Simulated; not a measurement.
# InP (F-43m) under uniaxial strain along [001], part 2 of 2

Aim: how do the optical modes of InP (F-43m) shift and split under this strain?

DFT LDA, scalar-relativistic, plane waves, PAW; PAW set soft_1.

So far, mean high-frequency dielectric constant: step 4 (modes at rest) 11.6; step 6 (strain 2 %) 11.8.

The database entry behind the starting cell differs from later determinations by our own check (0.1 to 0.3 % short, probably kX units), so it need not match the best structure at ambient conditions.

In doubt: the program warns that the response may not be converged on this k-mesh (step 8), which bears on the force constants and all frequencies.

### Step 7. Relaxation of a member: uniaxial strain of -2 % along [001] (continued)

Relaxation path:

```tsv
step	energy less that of the first step (eV)	largest force component (eV/Å)	pressure (GPa)	volume (Å³)
1	0.0000	0.0000	0.93	48.83
2	-0.0006	0.0000	0.35	49.21
3	-0.0006	0.0000	0.38	49.19
4*	-0.0007	0.0000	0.38	49.19
```

Relaxation steps marked * repeat the geometry before them on a plane-wave basis chosen anew for their cell, so energy and pressure can jump there.

The run keeps the 8 symmetry operations that it works with, so distortions that break them were not tested.

```tsv
conventional cell, symmetrised	before	after	change
a (Å)	4.135	4.151	+0.4 %
b (Å)	4.135	4.151	+0.4 %
c (Å)	5.710	5.710	-0.0 %
volume (Å³/atom)	24.41	24.59	+0.7 %
```

Final coordinates:

```xyz
2
Lattice="0.0000 2.9349 2.8552 2.9349 0.0000 2.8552 2.9349 2.9349 0.0000" Properties=species:S:1:pos:R:3 pbc="T T T"
P     4.4024    4.4024    4.2828
In    0.0000    0.0000    0.0000
```

Numbers from this step:

* pressure: 0.3796 GPa
* gap on the k-mesh: 0.5169 eV
* volume per atom: 24.59 Å³

The forces vanish by symmetry.

The cell grew by 0.7 % in volume.

### Step 8. Zone-centre modes of the member: uniaxial strain of -2 % along [001]

The zone-centre modes follow for uniaxial strain of -2 % along [001], with the response to a field.

input.yaml

```yaml
crystal:
  lattice:
    - [0.0, 2.9349055854, 2.8552208165]
    - [2.9349055854, 0.0, 2.8552208165]
    - [2.9349055854, 2.9349055854, 0.0]
  atoms:
    - { symbol: P, position: [0.75, 0.75, 0.75] }
    - { symbol: In, position: [0.0, 0.0, 0.0] }
kpoints:
  mp_grid: { grid: [20, 20, 20] }
hamiltonian:
  xc: lda
  pseudopotentials: { kind: paw, paw: { folder: soft_1 }, xc_functional: pbe }
scf:
  occupations: { method: fixed }
output:
  eigenvalues: true
phonons:
  method: dfpt
  dielectric: true
  rigid_motions: translations
```

Command:

```sh
> dft run input.yaml --threads 4 --pin off --max-ram 10240MiB --backend cpu --events-out ev --progress --plain --runs-dir out
```

The job ended after 9.6 min (4 threads of Arm Neoverse V2, shared host; peak memory 7.5 GiB).

Numbers from this step:

```yaml
sum_rule_residual_before_enforcement: 1.23e-4 eV/Å²
miss_of_the_charge_sum_rule: 5.91e-4 e
estimated_error_of_the_dielectric_tensor: 0.03404
estimated_error_of_the_born_charges: 0.01406 e
highest_optical_mode_at_the_zone_centre_no_lo_to_term: 306.8 cm⁻¹
lowest_optical_zone_centre_mode: 303.0 cm⁻¹
mean_high_frequency_dielectric_constant: 11.59
largest_born_charge_third_of_the_trace: -2.458 e
mean_static_dielectric_constant: 14.24
top_of_the_zone_centre_spectrum_with_the_field: 340.8 cm⁻¹
```

Without the LO-TO term. Patterns of degenerate modes are one choice out of their space. The modes at Γ (shares of kinetic energy by element, %):

```tsv
mode	frequency (cm⁻¹)	symmetry	P %	In %
1	0.0	acoustic	21	79
2	0.0	acoustic	21	79
3	0.0	acoustic	21	79
4	303.0	B2	79	21
5	306.8	E	79	21
6	306.8	E	79	21
```

Transverse modes. Infrared lines, with heights relative to the strongest:

```tsv
position (cm⁻¹)	label	relative intensity
303	B2	46
307	E	100
```

Without the LO-TO term the lowest optical mode is real, 303 cm⁻¹, and the highest lies at 306.8 cm⁻¹.

The log warns of the k mesh: “the force constants stand on the 20×20×20 k-mesh, whose period is 11.19 times the interband length at k = (0.0000, 0.0000, 0.0000), direct gap 0.517 eV, under 14: take them and everything formed from them as unconverged”. So the frequencies of this run count as unconverged too.

### Step 9. The series together

The members are set side by side, also those not shown above.

Stress is positive in compression; energies are extrapolated to zero smearing, and E0 is that at rest; the axis is the direction of the strain; the edges not held and the atoms are relaxed in each cell. State of the crystal along the series:

```tsv
strain (%)	stress along the axis (GPa)	free strain along [100] (%)	free strain along [010] (%)	E - E0 (meV/atom)	gap on mesh (eV)	ε∞ along the axis	ε∞ across the axis, mean	ε0 along the axis	ε0 across the axis, mean	largest Born charge in size, a third of the trace (e)	top mode with the field, highest of q along x, y and z (cm⁻¹)
-2	1.138	0.735	0.735	1.803	0.5169	11.56	11.6	14.11	14.31	2.458	340.8
-1	0.5835	0.3635	0.3635	0.4558	0.5461	11.59	11.61	14.21	14.3	2.461	338.9
0	-2.90e-4	0	0	0	0.575	11.64	11.64	14.33	14.33	2.464	336.8
1	-0.6122	-0.3552	-0.3552	0.466	0.5366	11.72	11.71	14.48	14.39	2.469	337.5
2	-1.25	-0.703	-0.703	1.882	0.4958	11.81	11.8	14.66	14.49	2.476	338.1
```

Without the LO-TO term; optical modes are counted from below at rest and tracked from member to member by their patterns, and modes that stay within 0.3 cm⁻¹ of each other stand once; labels, where given, are those at rest; the edges not held and the atoms are relaxed in each cell. Optical modes along the series:

```tsv
strain (%)	optical mode 1 T2, doublet (cm⁻¹)	optical mode 2 T2, singlet (cm⁻¹)
-2	306.8	303
-1	305.3	303.4
0	303.6	303.6
1	301.8	303.6
2	299.9	303.4
```

Value and slope at zero strain of a cubic (a lower polynomial where under five rows exist) through the rows within 2 % of rest. Slopes at rest:

```tsv
mode	frequency (cm⁻¹)	shift per percent of strain (cm⁻¹)	shift per GPa of compressive stress (cm⁻¹)
optical mode 1 T2, doublet	303.6	-1.73	2.9
optical mode 2 T2, singlet	303.6	0.09	-0.15
```

### Step 10. Summary of results

```
members                                                          : 5
highest optical mode at the zone centre (no LO-TO term), at rest : 303.6 cm⁻¹
Young’s modulus along [001]                                      : 59.8 GPa
optical mode 1 T2, doublet, shift per percent                    : -1.73 cm⁻¹
optical mode 2 T2, singlet, shift per percent                    : 0.09 cm⁻¹
```

In words: The stress changes by 0.60 GPa for each percent, a Young’s modulus of 60 GPa along [001]. For each percent the free edge responds with -0.36 %. The strain lowers the symmetry: the level at 303.6 cm⁻¹ splits, into 306.8 and 303.0 cm⁻¹ at -2 %. Within 2 % of rest optical mode 2 T2, singlet bends away from a straight line, so a single slope holds only near rest. The fastest shift in the table of slopes is -1.7 cm⁻¹ for each percent (optical mode 1 T2, doublet), or 2.9 cm⁻¹ for each GPa of compressive stress. For small strain, the measured shift of a line that Raman or infrared light can see, divided by its slope, estimates the stress, if the state of stress is of this kind. For infrared-active modes these slopes hold for the transverse lines; longitudinal ones carry the field and shift otherwise. 4 further members of the series met a limit of time or did not converge and are missing. With the field response the log warns that the k mesh is coarse for the force constants too, so the frequencies are to be taken as unconverged. These are harmonic frequencies at zero temperature: anharmonic shifts, linewidths and thermal expansion are left out. The PAW files were made for PBE; the program adapts parts of them to the functional of the run, but their partial waves stay those of PBE, an approximation that was not tested in this session. Only the zone centre was solved, so an instability at another wavevector cannot show here.

[Logs are printed without paths, hosts, clocks, repeated set-up lines and the standing remarks that a program may print on its own settings, such as how far it seeks lower states.]

[Hosts, paths, dates, database ids (printed as entryN), source tags and the programs' standing remarks are cut or masked in the printed files.]
